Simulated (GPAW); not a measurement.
**Optical response of TiS2**

Aim: the dielectric function of TiS2, and the optical constants that follow from it. The cell comes from an older database entry, whose edges can differ from later determinations, mostly by under a per cent.

Main program and level: GPAW 26.7.0; DFT, PBE, plane-wave PAW (GPAW data sets), scalar-relativistic, RPA, optical limit.

The database entry behind the starting cell is an old determination (1949), so it need not match the best structure at ambient conditions.

## 1. Starting point

The structure is trigonal, space group P-3m1 (No. 164). Conventional cell: a = 3.412 Å, b = 3.412 Å, c = 5.695 Å, α = 90.00°, β = 90.00°, γ = 120.00°. Nearest to Ti lie 6 S at 2.43 Å. Nearest to S lie 3 Ti at 2.43 Å. Farther neighbours and most contacts between anions are not listed.

Coordinates:

```cif
data_structure
_symmetry_space_group_name_H-M 'P 1'
_symmetry_Int_Tables_number 1
_cell_length_a 3.4120
_cell_length_b 3.4120
_cell_length_c 5.6950
_cell_angle_alpha 90.000
_cell_angle_beta 90.000
_cell_angle_gamma 120.000
_cell_volume 57.42
loop_
_atom_site_label
_atom_site_type_symbol
_atom_site_fract_x
_atom_site_fract_y
_atom_site_fract_z
_atom_site_occupancy
Ti1 Ti 0.00000 0.00000 0.00000 1
S2 S 0.66667 0.33333 0.75000 1
S3 S 0.33333 0.66667 0.25000 1
```

## 2. Ground state

The self-consistent density comes first; it also tells whether there is a gap, which decides the occupations and the need for a Drude term.

This step: DFT, PBE, plane-wave PAW (GPAW data sets), scalar-relativistic, ground state (GPAW 26.7.0).

File gs.py:

```python
from ase import Atoms
from ase.dft.bandgap import bandgap
from gpaw import GPAW, PW, FermiDirac

atoms = Atoms(['Ti', 'S', 'S'],
              cell=[[3.411999999993, 0.000000000000, 0.000000000000],
                    [-1.705999999996, 2.954878677706, 0.000000000000],
                    [0.000000000000, 0.000000000000, 5.695000000000]],
              scaled_positions=[[0.000000000000, 0.000000000000, 0.000000000000],
                                [0.666666666667, 0.333333333333, 0.750000000000],
                                [0.333333333333, 0.666666666667, 0.250000000000]],
              pbc=[True, True, True])
atoms.calc = GPAW(mode=PW(500), xc='PBE', kpts={'size': (8, 8, 4), 'gamma': True},
                  occupations=FermiDirac(0.05), maxiter=150, txt='gs.txt')
print('energy (eV)', atoms.get_potential_energy())
print('Fermi level (eV)', atoms.calc.get_fermi_level())
print('valence electrons', atoms.calc.get_number_of_electrons())
print('gap (eV)', bandgap(atoms.calc, output=None)[0])
print('direct gap (eV)', bandgap(atoms.calc, direct=True, output=None)[0])
atoms.calc.write('gs.gpw')
```

Started as:

```
$ OMP_NUM_THREADS=1 python gs.py
```

Numbers of over 12 decimals in the logs are rounded to 6 here.

What it wrote:

```text
__  _  _
 | _ |_)|_||  |
 |__||  | ||/\| - 26.7.0

Versions:
  Python: 3.12.14
  ASE:    3.29.0
  Numpy:  2.5.5
  Scipy:  1.18.1
  Libxc:  7.0.0

Input parameters:
  mode=PW(ecut=500.0),
  kpts=MonkhorstPack(size=(8, 8, 4), gamma=True),
  maxiter=150,
  occupations=Occupations(name='fermi-dirac', width=0.05, fixmagmom=False),
  xc=XC(name='PBE')

Diagonalizing LCAO Hamiltonian
Converting LCAO to pw mode

            S

         S

       Ti

Atoms  # Å, Bohr magnetons
|   | symbol |         x |        y |        z |    initial magnetic moments |
| 0 |     Ti |  0.000000 | 0.000000 | 0.000000 | ( 0.0000,  0.0000,  0.0000) |
| 1 |      S |  1.706000 | 0.984960 | 4.271250 | ( 0.0000,  0.0000,  0.0000) |
| 2 |      S | -0.000000 | 1.969919 | 1.423750 | ( 0.0000,  0.0000,  0.0000) |

Unit cell  # Å
| periodic |         x |        y |        z |  lengths |     angles |
|      yes |  3.412000 | 0.000000 | 0.000000 | 3.412000 |  90.000000 |
|      yes | -1.706000 | 2.954879 | 0.000000 | 3.412000 |  90.000000 |
|      yes |  0.000000 | 0.000000 | 5.695000 | 5.695000 | 120.000000 |

Number of symmetries: 12
Symmetry operations  # r_c * U_cc + t_c -> r_c
|    | kind |            matrix            |
|  0 |  σ   |  1, 1, 0,  0,-1, 0,  0, 0, 1 |
|  1 |  S6  |  1, 1, 0, -1, 0, 0,  0, 0,-1 |
|  2 |  E   |  1, 0, 0,  0, 1, 0,  0, 0, 1 |
|  3 |  C2  |  1, 0, 0, -1,-1, 0,  0, 0,-1 |
|  4 |  C2  |  0, 1, 0,  1, 0, 0,  0, 0,-1 |
|  5 |  C3  |  0, 1, 0, -1,-1, 0,  0, 0, 1 |
|  6 |  S6  |  0,-1, 0,  1, 1, 0,  0, 0,-1 |
|  7 |  σ   |  0,-1, 0, -1, 0, 0,  0, 0, 1 |
|  8 |  σ   | -1, 0, 0,  1, 1, 0,  0, 0, 1 |
|  9 |  i   | -1, 0, 0,  0,-1, 0,  0, 0,-1 |
| 10 |  C3  | -1,-1, 0,  1, 0, 0,  0, 0, 1 |
| 11 |  C2  | -1,-1, 0,  0, 1, 0,  0, 0,-1 |

BZ-sampling:
  Number of BZ points: 256
  Number of IBZ points: 35

  Monkhorst-Pack size: [8, 8, 4]
  Monkhorst-Pack shift: [0.0625, 0.0625, 0.125]

K-points  # in reciprocal-cell coordinates
|     |                                coordinates |     weight |
|   0 | (  0.00000000,   0.00000000,   0.00000000) | 0.00390625 |
|   1 | (  0.00000000,   0.00000000,   0.25000000) | 0.00781250 |
|   2 | (  0.00000000,   0.00000000,   0.50000000) | 0.00390625 |
|   3 | (  0.12500000,   0.00000000,  -0.25000000) | 0.02343750 |
|   4 | (  0.12500000,   0.00000000,   0.00000000) | 0.02343750 |
|   5 | (  0.12500000,   0.00000000,   0.25000000) | 0.02343750 |
|   6 | (  0.12500000,   0.00000000,   0.50000000) | 0.02343750 |
|   7 | (  0.25000000,  -0.12500000,   0.00000000) | 0.02343750 |
|   8 | (  0.25000000,  -0.12500000,   0.25000000) | 0.04687500 |
|   9 | (  0.25000000,  -0.12500000,   0.50000000) | 0.02343750 |
| ... |                                            |            |
|  34 | (  0.50000000,   0.50000000,   0.50000000) | 0.01171875 |

Plane wave coefficients: 1472
Cutoff: 500.0 eV

Spin-components: 1 (collinear spins)
Bands:           19
Projectors:      16
Spin-degeneracy: 2
Datatype:        complex128

Parallelization:
  kpt:    1
  domain: 1
  band:   1

Density:
  Valence electrons: 24.0
  Components: 1
  Grid points: [18 18 30]
  Charge: 0.0  # |e|

Potential:
  Grid points: [18 18 30]

species:
  Ti:
    name:    Titanium
    id:
    Z:       22.0
    valence: 12
    core:    10
    charge:  0.0  # [|e|]
    compensation charges:
      type: gauss
      rc: 0.38  # [Å]
      lmax: 2
    cutoffs:
      filter: 2.23  # [Å]
      core: 1.02  # [Å]
    projectors
    | kind |    occ | energy [eV] | rcut [Å] |
    |   3s |  2.000 |     -62.623 |    1.270 |
    |   4s |  2.000 |      -4.466 |    1.270 |
    |   3p |  6.000 |     -38.862 |    1.058 |
    |   4p |  0.000 |      -1.466 |    1.058 |
    |   3d |  2.000 |      -4.258 |    1.058 |
    |    d |        |      22.953 |    1.058 |

    Using partial waves for Ti as LCAO basis

  S:
    name:    Sulfur
    id:
    Z:       16.0
    valence: 6
    core:    10
    charge:  0.0  # [|e|]
    compensation charges:
      type: gauss
      rc: 0.24  # [Å]
      lmax: 2
    cutoffs:
      filter: 1.77  # [Å]
      core: 1.66  # [Å]
    projectors
    | kind |    occ | energy [eV] | rcut [Å] |
    |   3s |  2.000 |     -17.254 |    0.974 |
    |   3p |  4.000 |      -7.008 |    0.979 |
    |    s |        |       9.957 |    0.974 |
    |    p |        |      20.203 |    0.979 |
    |    d |        |       0.000 |    0.900 |

    Using partial waves for S as LCAO basis

Reference energy: -44939.254077  # eV

eigensolver:
  PPCG
  Converge bands: occupied
  niter=2

density mixing:
  MSR1-Mixer
  Pratt-step length: 0.05
  Maximum mixing coefficient: 0.75
  Old densities: 10
  SVD Regularization: 0.005
  Good broyden scale: 1.0
  Trust region scale: 1.0
  Backstep threshold: 4.0
  History deletion threshold: 6.0
  Fourier metric: weight=20.0, sigma=0.015

occupation numbers:
  Fermi-Dirac:
    width: 0.0500  # eV

poisson solver:
  ecut: 4000.0  # eV

xc functional:
  name: PBE with 2 nearest neighbor stencil

convergence criteria:
- Maximum [total energy] change in last 3 cyles: 0.0005 eV / valence electron
- Maximum integral of absolute [dens]ity change: 0.0001 electrons / valence electron
- Maximum integral of absolute [eigenst]ate change: 4e-08 eV^2 / valence electron
maximum number of iterations: 150

SCF iterations
|iter     |      energy | eigst |  dens |
|iter:   1||  -19.492229 | +0.12 |       |
|iter:   2||  -19.231871 | -1.76 | -1.04 |
|iter:   3||  -18.674162 | -1.32 | -1.11 |
|iter:   4||  -18.681797 | -2.54 | -1.54 |
|iter:   5||  -18.693254 | -3.07 | -1.79 |
|iter:   6||  -18.688201c| -3.32 | -2.08 |
|iter:   7||  -18.687587c| -4.42 | -2.68 |
|iter:   8||  -18.687614c| -5.85 | -3.45 |
|iter:   9||  -18.687607c| -7.15 | -4.09c|
|iter:  10||  -18.687610c| -7.54c| -4.70c|

Converged in 10 steps
SCF loop duration: 16.750 s (1.675 s/step)
Energy contributions relative to reference atoms: (reference = -44939.254077)

Energy contributions:
  Kinetic:          19.917351
  Coulomb:         -22.384540
  Zero:              0.165741
  External:          0.000000
  Xc:              -16.383236
  Entropy:          -0.005849
  Spinorbit:         0.000000
  ----------------------------
  Free energy:     -18.690534
  Extrapolated:    -18.687610

dipole moment: (-5.455215, -9.448710, -18.210698)  # |e|*Ang

Fermi level: 5.868
Eigenvalues  # (at kpt = [0.000, 0.000, 0.000])
| band index |      eig [eV] | occ [0-2] |
|          0 |       -51.788 |     2.000 |
|        ... |               |           |
|          2 |       -27.977 |     2.000 |
|          3 |       -27.977 |     2.000 |
|          4 |        -7.895 |     2.000 |
|          5 |        -6.216 |     2.000 |
|          6 |         0.530 |     2.000 |
|          7 |         3.091 |     2.000 |
|          8 |         3.091 |     2.000 |
|          9 |         5.829 |     1.373 |
|         10 |         5.924 |     0.493 |
|         11 |         5.924 |     0.493 |
|         12 |         6.353 |     0.000 |
|         13 |         6.353 |     0.000 |
|         14 |         6.768 |     0.000 |
|         15 |         9.299 |     0.000 |
|         16 |         9.299 |     0.000 |
|         17 |        11.911 |     0.000 |
|         18 |        12.723 |     0.000 |

No gap
No difference between direct/indirect transitions

--- standard output ---
energy (eV) -18.687610
Fermi level (eV) 5.867762
valence electrons 24.0
gap (eV) 0.0
direct gap (eV) 0.0
```

It took 19 s on 1 thread of Arm Neoverse V1, shared host; peak memory 0.16 GiB.

Numbers from this step:

| Quantity | Value |
| --- | --- |
| energy | -18.69 eV |
| Fermi energy | 5.868 eV |
| electrons | 24 |

There are states at the Fermi level within the smearing, so the occupations stay smeared and the carriers get a Drude term.

## 3. Bands for the response

The response needs many more empty bands than the density does.

This step: DFT, PBE, plane-wave PAW (GPAW data sets), scalar-relativistic, bands at fixed density (GPAW 26.7.0).

File nscf.py:

```python
from ase.dft.bandgap import bandgap
from gpaw import GPAW, FermiDirac

calc = GPAW('gs.gpw').fixed_density(kpts={'size': (11, 11, 6), 'gamma': True}, nbands=47, convergence={'bands': 41},
                                    occupations=FermiDirac(0.05), txt='nscf.txt')
print('gap (eV)', bandgap(calc, output=None)[0])
print('direct gap (eV)', bandgap(calc, direct=True, output=None)[0])
print('top band over the Fermi level (eV)', min(calc.get_eigenvalues(kpt=k)[40] for k in range(len(calc.get_ibz_k_points()))) - calc.get_fermi_level())
calc.write('full.gpw', mode='all')
```

Started as:

```
$ OMP_NUM_THREADS=1 python nscf.py
```

What it wrote:

```text
Diagonalizing LCAO Hamiltonian
Converting LCAO to pw mode
convergence criteria:
- Maximum integral of absolute [eigenst]ate change: 4e-08 eV^2 / valence electron
maximum number of iterations: 150

SCF iterations
|iter     |      energy | eigst |  dens |
|iter:   1||             | +3.42 |       |
|iter:   2||             | +2.06 |       |
|iter:   3||             | +1.10 |       |
|iter:   4||             | +0.02 |       |
|iter:   5||             | -0.98 |       |
|iter:   6||             | -2.00 |       |
|iter:   7||             | -2.91 |       |
|iter:   8||             | -3.92 |       |
|iter:   9||             | -4.82 |       |
|iter:  10||             | -5.82 |       |
|iter:  11||             | -6.66 |       |
|iter:  12||             | -7.33 |       |
|iter:  13||             | -7.85c|       |
SCF steps: 13
  __  _  _
 | _ |_)|_||  |
 |__||  | ||/\| - 26.7.0

Versions:
  Python: 3.12.14
  ASE:    3.29.0
  Numpy:  2.5.5
  Scipy:  1.18.1
  Libxc:  7.0.0

Input parameters:
  mode=PW(ecut=500.0),
  convergence={'bands': 41},
  gpts=array([18, 18, 30]),
  kpts=MonkhorstPack(size=(11, 11, 6), gamma=True),
  maxiter=150,
  nbands=47,
  occupations=Occupations(name='fermi-dirac', width=0.05, fixmagmom=False),
  parallel={},
  xc=XC(name='PBE')

--- standard output ---
gap (eV) 0.0
direct gap (eV) 0.0
top band over the Fermi level (eV) 26.171076
```

It took 2.1 min on 1 thread; peak memory 0.27 GiB.

(Continued in part 2 of 2.)

[Machine, clock and banner lines and Python warnings are left out of the logs.]

[Logs are printed without paths, hosts, clocks, repeated set-up lines and the standing remarks that a program may print on its own settings, such as how far it seeks lower states.]

[Hosts, paths, dates, database ids (printed as entryN), source tags and the programs' standing remarks are cut or masked in the printed files.]
